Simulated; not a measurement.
Computed results, one entry a study.

```xyz
2
Lattice="0.000 2.107 2.107 2.107 0.000 2.107 2.107 2.107 0.000" Properties=species:S:1:pos:R:3 pbc="T T T" subject="Heat carried by phonons in MgO (Periclase, Fm-3m)" method="DFT PBEsol, scalar-relativistic, plane waves, PAW; PAW set soft_1" program="unnamed code" settings_of_one_run="cutoff 420 eV, 12×12×12 k-mesh, fixed occupations, search for lower states off, third order supercell 3×3×3, pair cutoff 3.13 Å, distances inside cutoff 2, atoms in the supercell 54, q-mesh of the transport sums 25×25×25, isotopes natural, dipole term asked on, 6×6×6 q-mesh, PAW set soft 1" notes="The database entry behind the starting cell differs from later determinations by our own check (about 0.1 % long). The program’s warnings: rigid motions undeclared. The first rung (54 atoms, cutoff 3.13 Å) gave 53.3 W/(m K) by relaxation time for 0.28 times the cost of the last; the two share the cutoff and differ in supercell or meshes, so the cutoff itself is not tested. A measured thermal conductivity near room temperature is 60 W/m/K (arXiv:1611.05714); the calculated 53.1 W/m/K differs by -12 %. Missing scattering can’t explain a value that is too low; the relaxation-time approximation, the supercell, the cutoff, the meshes, the functional and the use of 0 K frequencies can. The conductivities include the coherence part between close branches; the shares for grains, isotopes, branches and paths are of the relaxation-time populations alone. Cubic couplings among atoms farther apart than the pair cutoff are dropped, and neither the cutoff nor the q-mesh was shown to be converged here." highest_frequency="692.2 cm⁻¹" debye_temperature_from_the_second_moment="750 K" kappa_at_300_k_relaxation_time="53.06 W/m/K" mean_free_path_at_half_of_kappa="31.5 nm" share_of_kappa_above_the_three_lowest_branches="0.137"
Mg    0.000    0.000    0.000
O     2.107    2.107    2.107
```

Measured cost of this study's runs, whether or not they are used above (PBEsol, MgO, cutoff 420 eV), all on 1 × NVIDIA GB200 (shared by up to 2 runs) with 18 threads of Arm Neoverse V2, shared host:

| run | atoms | k-mesh | q-mesh | supercell | third-order supercell | dense mesh | wall time |
| --- | --- | --- | --- | --- | --- | --- | --- |
| SCF | 2 | 8×8×8 | – | – | – | – | 1.6 s |
| cell relaxation | 2 | 10×10×10 | – | – | – | – | 5.1 s |
| cell relaxation | 2 | 12×12×12 | – | – | – | – | 4.6 s |
| finite-displacement phonons and thermal conductivity | 2 in the unit cell | 9×9×9 | – | 3×3×3 | 3×3×3 | 15×15×15 | 70 s |
| finite-displacement phonons and thermal conductivity | 2 in the unit cell | 12×12×12 | 6×6×6 | – | 3×3×3 | 25×25×25 | 4.4 min |

[Logs are printed without paths, hosts, clocks, repeated set-up lines and the standing remarks that a program may print on its own settings, such as how far it seeks lower states.]

[Hosts, paths, dates, database ids (printed as entryN), source tags and the programs' standing remarks are cut or masked in the printed files.]

[A step with changed settings may run another functional than the one named; its input shows which.]
